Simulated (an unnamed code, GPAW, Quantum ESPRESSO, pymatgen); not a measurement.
# How much do settings and programs move the PBEsol cell of V3Ge?, part 2 of 2

The experiment: a structure determination of V3Ge (Zeitschrift fuer Naturforschung, Teil A. Physikalische Chemie, Kosmophysik (2,1947-32,1977) 24 1134 1969; from the Crystallography Open Database) gives coordinates of symmetry Pm-3n and, in the standard setting, a = 4.7800 Å; the temperature isn't stated. The entry comes from a compilation or from a paper whose title names another subject. Of 3 other database entries left by a screen for date, conditions and known doubts (one for each paper, copies merged, outliers from papers on other subjects dropped), 3 agree within 0.3 % on the edges; their volumes differ by -0.8 to +0.3 %. The edges are given to two decimals, so volume errors under about 0.3 % aren't resolved. The runs start from another database entry of the same phase, one of these (a = 4.7750 Å). The calculations give a static lattice, without the thermal and zero-point expansion that the measured cell holds, so a cell somewhat smaller than measured can be the better one. Before PBEsol is judged against this, how far do numerical settings and the program move its result?

Plane-wave DFT relaxations.

So far. Step 3 (PBEsol, cutoff 600 eV): PBEsol, cutoff 600 eV: volume error -4.6 %, against -4.6 % for PBEsol; the edges move by 0.01 % at most. Step 4 (PBEsol, k-mesh 9×9×9): PBEsol, k-mesh 9×9×9: volume error -4.6 %, against -4.6 % for PBEsol; the edges move by 0.01 % at most.

## (5) PBEsol, norm-conserving

Level of this step: DFT, PBEsol, plane waves, norm-conserving default files, scalar-relativistic, ferromagnetic start, cell and ions relaxed at zero pressure, no thermal or zero-point expansion (unnamed code).

Norm-conserving potentials replace PAW as a check on the core treatment; they need a much higher cutoff.

Contents of input.yaml:

```yaml
crystal:
  lattice:
    - [4.775, 0.0, 0.0]
    - [0.0, 4.775, 0.0]
    - [0.0, 0.0, 4.775]
  atoms:
    - { symbol: V, position: [0.25, 0.0, 0.5], spin: 2.0 }
    - { symbol: V, position: [0.5, 0.75, 0.0], spin: 2.0 }
    - { symbol: V, position: [0.75, 0.0, 0.5], spin: 2.0 }
    - { symbol: V, position: [0.5, 0.25, 0.0], spin: 2.0 }
    - { symbol: V, position: [0.0, 0.5, 0.75], spin: 2.0 }
    - { symbol: V, position: [0.0, 0.5, 0.25], spin: 2.0 }
    - { symbol: Ge, position: [0.0, 0.0, 0.0] }
    - { symbol: Ge, position: [0.5, 0.5, 0.5] }
magnetization:
  spin_polarized: true
kpoints:
  mp_grid: { grid: [7, 7, 7] }
scf:
  occupations: { method: fermi_dirac, width: 0.05 }
hamiltonian:
  xc: pbesol
  pseudopotentials: { kind: nc }
relax:
  f_tol: 0.01
  max_steps: 60
  cell: { stress_tol: 0.02 }
output:
  forces: true
  stress: true
```

Run with:

```bash
$ dft run input.yaml --threads 8 --pin off --max-ram 16384MiB --backend cpu --events-out ev --progress --plain --runs-dir out
```

Numbers of over 12 decimals in the logs are rounded to 6 here.

What it wrote:

```text
[...]
Crystal: 8 atoms, lattice volume = 108.873 Å³
Basis set: ecut = 1142.878222 eV, 9627 PW (Γ), exchange–correlation on 108×108×108 points (8 copies of the dense FFT grid, shifted against one another)
Bands: 71, of which v1, the nominal top of the filled ones, is band 53 counted from 1 (52 counted from 0)
Symmetry: 48 space group operations
[...]
- [4.705820, 0, 0]
    - [0, 4.705820, 0.0]
    - [0, 0.0, 4.705820]
  atoms:
    - { symbol: V, position: [0.25, 0, 0.5] }
    - { symbol: V, position: [0.5, 0.75, 0] }
    - { symbol: V, position: [0.75, 0, 0.5] }
    - { symbol: V, position: [0.5, 0.25, 0] }
    - { symbol: V, position: [0, 0.5, 0.75] }
    - { symbol: V, position: [0, 0.5, 0.25] }
    - { symbol: Ge, position: [0, 0, 0] }
    - { symbol: Ge, position: [0.5, 0.5, 0.5] }
[key lines of the parts left out:]
SCF converged after 6 iterations
Magnetization: 0.0001 μB (53.0001 up, 52.9999 down)
Free energy (F): -16894.340508 eV
Fermi energy:    17.547940 eV
P = ⅓ Tr σ = -0.0103 GPa (-0.103 kbar)
```

Elapsed: 86 s, on 8 threads of Arm Neoverse V1, shared host; peak memory 1.8 GiB.

Conventional cell: a = 4.7058 Å (-1.55 %); volume 13.026 Å³ an atom; the starting moments died out.

PBEsol, norm-conserving: volume error -4.6 %, against -4.6 % for PBEsol; the edges move by 0.01 % at most.

## (6) PBEsol, smearing 0.01 eV

This run takes the base input with another smearing width, since occupation smearing acts like an electronic temperature.

input.yaml, as its differences from that of step 5:

```diff
@@ -19,6 +19,6 @@
 scf:
-  occupations: { method: fermi_dirac, width: 0.05 }
+  occupations: { method: fermi_dirac, width: 0.01 }
 hamiltonian:
   xc: pbesol
-  pseudopotentials: { kind: nc }
+  pseudopotentials: { kind: paw, paw: { folder: soft_1 }, xc_functional: pbe }
 relax:
```

What it wrote:

```text
[...]
Crystal: 8 atoms, lattice volume = 108.873 Å³
Basis set: ecut = 420 eV, 2103 PW (Γ), exchange–correlation on 64×64×64 points (8 copies of the dense FFT grid, shifted against one another)
Bands: 71, of which v1, the nominal top of the filled ones, is band 53 counted from 1 (52 counted from 0)
Symmetry: 48 space group operations
[...]
- [4.705439, 0, 0.0]
    - [0, 4.705439, 0]
    - [0.0, 0, 4.705439]
  atoms:
    - { symbol: V, position: [0.25, 0, 0.5] }
    - { symbol: V, position: [0.5, 0.750000, 0] }
    - { symbol: V, position: [0.750000, 0, 0.5] }
    - { symbol: V, position: [0.5, 0.25, 0] }
    - { symbol: V, position: [0, 0.5, 0.750000] }
    - { symbol: V, position: [0, 0.5, 0.25] }
    - { symbol: Ge, position: [0, 0, 0] }
    - { symbol: Ge, position: [0.5, 0.5, 0.5] }
[key lines of the parts left out:]
SCF converged after 10 iterations
Magnetization: 0.7232 μB (53.3616 up, 52.6384 down)
Free energy (F): -25821.847833 eV
Fermi energy:    17.022115 eV
P = ⅓ Tr σ = -0.0060 GPa (-0.060 kbar)
```

It took 28 s on 8 threads; peak memory 0.83 GiB.

Conventional cell: a = 4.7054 Å (-1.56 %); volume 13.023 Å³ an atom; total moment 0.72 μB a primitive cell.

PBEsol, smearing 0.01 eV: volume error -4.6 %, against -4.6 % for PBEsol; the edges move by 0.00 % at most. The moment changes too, from 0.00 to 0.72 μB, and moment and volume are coupled.

## (7) PBEsol (QE, GBRV)

Another program, Quantum ESPRESSO, with other potentials tests how much of the PBEsol result belongs to the implementation.

Contents of pw.in:

```
&control
  calculation = 'vc-relax'
  pseudo_dir = './'
  outdir = './tmp'
  disk_io = 'none'
  tstress = .true.
  tprnfor = .true.
  forc_conv_thr = 3.89e-04
  etot_conv_thr = 1.0e-4
  nstep = 60
/
&system
  ibrav = 0
  nat = 8
  ntyp = 2
  ecutwfc = 40
  ecutrho = 240
  occupations = 'smearing'
  smearing = 'fd'
  degauss = 0.00367
  nspin = 2
  starting_magnetization(1) = 0.40
/
&electrons
  conv_thr = 4.0e-08
  mixing_beta = 0.4
  electron_maxstep = 120
/
&ions
/
&cell
  press_conv_thr = 0.15
/
ATOMIC_SPECIES
  V 50.941 v_pbesol_v1.4.uspp.F.UPF
  Ge 72.630 ge_pbesol_v1.4.uspp.F.UPF
CELL_PARAMETERS angstrom
  4.77500000 0.00000000 0.00000000
  0.00000000 4.77500000 0.00000000
  0.00000000 0.00000000 4.77500000
ATOMIC_POSITIONS crystal
  V 0.25000000 0.00000000 0.50000000
  V 0.50000000 0.75000000 0.00000000
  V 0.75000000 0.00000000 0.50000000
  V 0.50000000 0.25000000 0.00000000
  V 0.00000000 0.50000000 0.75000000
  V 0.00000000 0.50000000 0.25000000
  Ge 0.00000000 0.00000000 0.00000000
  Ge 0.50000000 0.50000000 0.50000000
K_POINTS automatic
  7 7 7 0 0 0
```

Run with:

```bash
$ OMP_NUM_THREADS=1 mpirun -n 8 pw.x -nk 8 -in pw.in > pw.x.log
```

What it wrote:

```text
Program PWSCF v.7.5 starts

     This program is part of the open-source Quantum ESPRESSO suite
     for quantum simulation of materials; please cite
         "P. Giannozzi et al., J. Phys.:Condens. Matter 21 395502 (2009);
         "P. Giannozzi et al., J. Phys.:Condens. Matter 29 465901 (2017);
         "P. Giannozzi et al., J. Chem. Phys. 152 154105 (2020);
          URL
[...]
0.00000000   0.00000157   0.00000000            0.00        0.23        0.00
   0.00000000   0.00000000   0.00000157            0.00        0.00        0.23

     Message from routine punch:
     Nothing written, as per user request (disk_io='none')

     [... timings left out ...]
=------------------------------------------------------------------------------=
   JOB DONE.
=------------------------------------------------------------------------------=
[key lines of the parts left out:]
!    total energy              =   -1296.50582603 Ry
total magnetization       =    -0.00 Bohr mag/cell
the Fermi energy is    17.0474 ev
convergence has been achieved in  11 iterations
```

Conventional cell: a = 4.7037 Å (-1.60 %); volume 13.009 Å³ an atom; the starting moments died out.

PBEsol (QE, GBRV): volume error -4.7 %, against -4.6 % for PBEsol; the edges move by 0.04 % at most.

## (8) PBEsol, force threshold 0.5 eV/Å, fixed cell

The next run changes the settings shown in the input.

input.yaml, as its differences from that of step 6:

```diff
@@ -19,3 +19,4 @@
 scf:
-  occupations: { method: fermi_dirac, width: 0.01 }
+  occupations: { method: fermi_dirac, width: 0.05 }
+  max_iter: 80
 hamiltonian:
@@ -24,5 +25,4 @@
 relax:
-  f_tol: 0.01
-  max_steps: 60
-  cell: { stress_tol: 0.02 }
+  f_tol: 0.5
+  max_steps: 30
 output:
```

Run with:

```bash
$ dft run input.yaml --threads 8 --pin off --max-ram 16384MiB --backend cpu --events-out ev --progress --plain --runs-dir out
```

What it wrote:

```text
Warning: output.stress: scf.convergence.dr2_threshold = 1e-7 eV (the SCF's general default) is looser than the 8e-10 eV advised for a printed stress (1e-10 eV for each atom of the cell: 8). What an SCF threshold leaves in a stress goes as its square root, and in the free energy as the threshold itself, and one threshold admits the most on a small cell: [figures from the program's tests cut] Every solve of this run an [...]
[...]
Crystal: 8 atoms, lattice volume = 108.873 Å³
Basis set: ecut = 420 eV, 2103 PW (Γ), exchange–correlation on 64×64×64 points (8 copies of the dense FFT grid, shifted against one another)
Bands: 71, of which v1, the nominal top of the filled ones, is band 53 counted from 1 (52 counted from 0)
Symmetry: 48 space group operations
[...]
k-points: 20 of 343
[...]
Starting moments: Σ|m| = 12 μB on 6 of 8 sites
[...]
SCF iter   1: F=—  HF=-25817.456124 eV  |F-HF|=—  |Δ(HF+E_count)|=         —  Δρ=8.58e-2 (↑8.58e-2 ↓4.03e-2)  dr2=4.02e0  dr2_m=3.45e0  M=6.694 μB ∫|m|=6.957 μB  β_m=0.30  ethr=3.10e-3  ⟨swp⟩=5.8  Hψ=8784  notcnv=0
[...]
SCF iter  14: F=-25821.782795 eV  HF=-25821.782795 eV  |F-HF|=2.18e-11  |Δ(HF+E_count)|=  6.55e-11  Δρ=1.16e-7 (↑1.16e-7 ↓1.03e-7)  dr2=4.77e-11  dr2_m=9.70e-13  M=0.000 μB ∫|m|=0.000 μB  ethr=1.00e-12  ⟨swp⟩=1.0  Hψ=5840  notcnv=0
[...]
SCF 1 converged in 14 iterations: F = -25821.782795 eV  dr2 = 4.77e-11
[...]
relax step   1: F+E_penalty+E_count = -25821.78279549 eV  Δ(F+E_penalty+E_count) = +0.000e0 eV  max|allowed force component| = 1.980e-17 eV/Å  Δτ_max = 0.0000 Å  (14 SCF iters, accepted)
SCF converged after 14 iterations
Magnetization: 0.0000 μB (53.0000 up, 53.0000 down)
Absolute magnetization: 0.0000 μB (∫|ρ↑−ρ↓|, with the PAW one-centre terms)
[...]
Per-site moments (μB) at R_I (Å): [(1.939836386335444e-6, 0.984844), (1.939836386269142e-6, 0.984844), (1.939836386252388e-6, 0.984844), (1.939836386159182e-6, 0.984844), (1.939836386313619e-6, 0.984844), (1.9398363862153595e-6, 0.984844), (1.2534091058831169e-8, 1.101089), (1.2534091039091455e-8, 1.101089)]
Free energy (F): -25821.782795 eV
[...]
Internal energy: -25821.672219 eV  (E = F + TS)
E sigma→0 (E₀):  -25821.727507 eV
Entropy (-TS):   -0.110576 eV (-13.822 meV/atom)
Fermi energy:    16.186975 eV
[...]
--- Stress (GPa, compression-positive) ---
       -8.071883       0.000000       0.000000
        0.000000      -8.071883       0.000000
        0.000000      -0.000000      -8.071883
  P = ⅓ Tr σ = -8.0719 GPa (-80.719 kbar)
--- Relaxed structure (1 steps of the walk, 1 accepted, 0 SCFs on fresh bases) ---
  F+E_penalty+E_count = -25821.78279549 eV   max|allowed force component| = 1.980e-17 eV/Å
  atoms:
    - { symbol: V, position: [0.250000, 0.0, 0.500000] }
    - { symbol: V, position: [0.500000, 0.75, 0.0] }
    - { symbol: V, position: [0.75, 0.0, 0.500000] }
    - { symbol: V, position: [0.500000, 0.250000, 0.0] }
    - { symbol: V, position: [0.0, 0.500000, 0.75] }
    - { symbol: V, position: [0.0, 0.500000, 0.250000] }
    - { symbol: Ge, position: [0.0, 0.0, 0.0] }
    - { symbol: Ge, position: [0.500000, 0.500000, 0.500000] }
```

The job ended after 5.8 s (8 threads; peak memory 0.79 GiB).

The run finished. A setting was moved off its sound value on purpose, so it serves as a test and not as the result.

The fault put into the input: cell never relaxed and force threshold far too loose (f_tol = 0.5).

Without the cell block the lattice stays as typed, so agreement with the measurement means nothing. The cure is to free the cell and tighten the force threshold.

## (9) All runs together

```csv
run,Δa (%),ΔV (%),wall time
PBEsol,-1.56,-4.6,23 s
"PBEsol, cutoff 600 eV",-1.57,-4.6,35 s
"PBEsol, k-mesh 9×9×9",-1.57,-4.6,36 s
"PBEsol, norm-conserving",-1.55,-4.6,86 s
"PBEsol, smearing 0.01 eV",-1.56,-4.6,28 s
"PBEsol (QE, GBRV)",-1.60,-4.7,–
```

The unnamed code times are on 8 threads of Arm Neoverse V1, shared host.

## (10) Results

| Quantity | Value |
| --- | --- |
| measured volume | 13.652 Å³ an atom |
| PBEsol, base settings | 13.023 Å³ an atom (-4.6 %) |
| range over the runs of the table | -4.7 to -4.6 % |

**Reading.** Among the runs of the table, settings and programs move the PBEsol volume by 0.1 points at most (PBEsol (QE, GBRV)) and single edges by 0.04 %, against a volume error of -4.6 % in the base run. A denser mesh and a higher cutoff move no edge by more than 0.02 %. Across programs and their potentials the volume differs by -0.1 points (PBEsol (QE, GBRV)); their own cutoffs and meshes weren't tested, so this compares set-ups and not programs. Thermal and zero-point motion add to the measured volume, from a few tenths of a percent in stiff or open networks to a few percent in soft salts, soft metals and crystals of the lightest elements. A static lattice lacks it, so the fair target lies below the measured volume, by an amount that wasn't calculated. The other entries differ from the reference by up to 0.8 % in volume. The series held 18 more runs that this account leaves out, of which 5 used unsound settings on purpose. Their results may lie outside the ranges given here.

[Logs are printed without paths, hosts, clocks, repeated set-up lines and the standing remarks that a program may print on its own settings, such as how far it seeks lower states.]

[Hosts, paths, dates, database ids (printed as entryN), source tags and the programs' standing remarks are cut or masked in the printed files.]

[Quantum ESPRESSO's closing line is left out.]
